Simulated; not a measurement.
System: TlCrTe2, space group P-3m1.

```yaml
crystal:
  lattice:
    - [4.10983, 0.00000, 0.00000]
    - [-4.10983, 7.11844, 0.00000]
    - [0.00000, 0.00000, 7.94888]
  atoms:
    - { symbol: Cr, position: [0.00000, 0.00000, 0.50000] }
    - { symbol: Cr, position: [0.00000, 0.50000, 0.50000] }
    - { symbol: Tl, position: [0.00000, 0.00000, 0.00000] }
    - { symbol: Tl, position: [0.00000, 0.50000, 0.00000] }
    - { symbol: Te, position: [0.66667, 0.16667, 0.68330] }
    - { symbol: Te, position: [0.66667, 0.66667, 0.68330] }
    - { symbol: Te, position: [0.33333, 0.33333, 0.31670] }
    - { symbol: Te, position: [0.33333, 0.83333, 0.31670] }
```

Level of theory: PBEsol with U = 4.55 eV on Cr d; plane-wave spin-polarised DFT, collinear, default PAW files, self-consistent single point. Settings: cutoff 420 eV, 6×3×4 k-mesh, Fermi-Dirac occupations, smearing width 0.02 eV, search for lower states off, initial order antiferro q=(0,1/2,0) +-, supercell matrix ([1, 0, 0], [0, 2, 0], [0, 0, 1]), start orbitals matrices of the lowest run so far, starting moments 3 -3 0 0 0 0 0 0 μB. Functional: PBEsol with U = 4.55 eV on Cr d. The cell is a computed entry of a database, at its computed volume; whether it is the phase that this substance takes at low temperature was not checked, so the results belong to this structure alone. The program's own search for lower states was off in the run that this rests on. This state has no gap, for one spin at least.

Predict the site moment.

Opposed moments of equal size cancel, so the cell has no net moment. Symmetry leaves 3 kinds of site among the 8 atoms, and equivalent atoms carry values of equal size. Of the site moment by atom, the largest in size is 3.72 μB, on Cr1.

Site moment by atom:

```csv
atom,site moment (μB)
Cr1,3.72
Cr2,-3.72
Tl3,0.02
Tl4,-0.02
Te5,-0.09
Te6,0.09
Te7,0.09
Te8,-0.09
```

Run time: 21 s on 2 threads of Arm Neoverse V1, shared host (SCF, PBEsol+U, spin-polarised, TlCrTe2, 8 atoms, k-mesh 6×3×4, cutoff 420 eV).

[Logs and program files are shortened in this print: banners, set-up blocks, solver, clock and traceback lines can be left out without a mark of their own.]

[Logs are printed without paths, hosts, clocks, repeated set-up lines and the standing remarks that a program may print on its own settings, such as how far it seeks lower states.]

[Hosts, paths, dates, database ids (printed as entryN), source tags and the programs' standing remarks are cut or masked in the printed files.]

[Where a cell is said to come from a database of computed structures, the database is the Materials Project.]
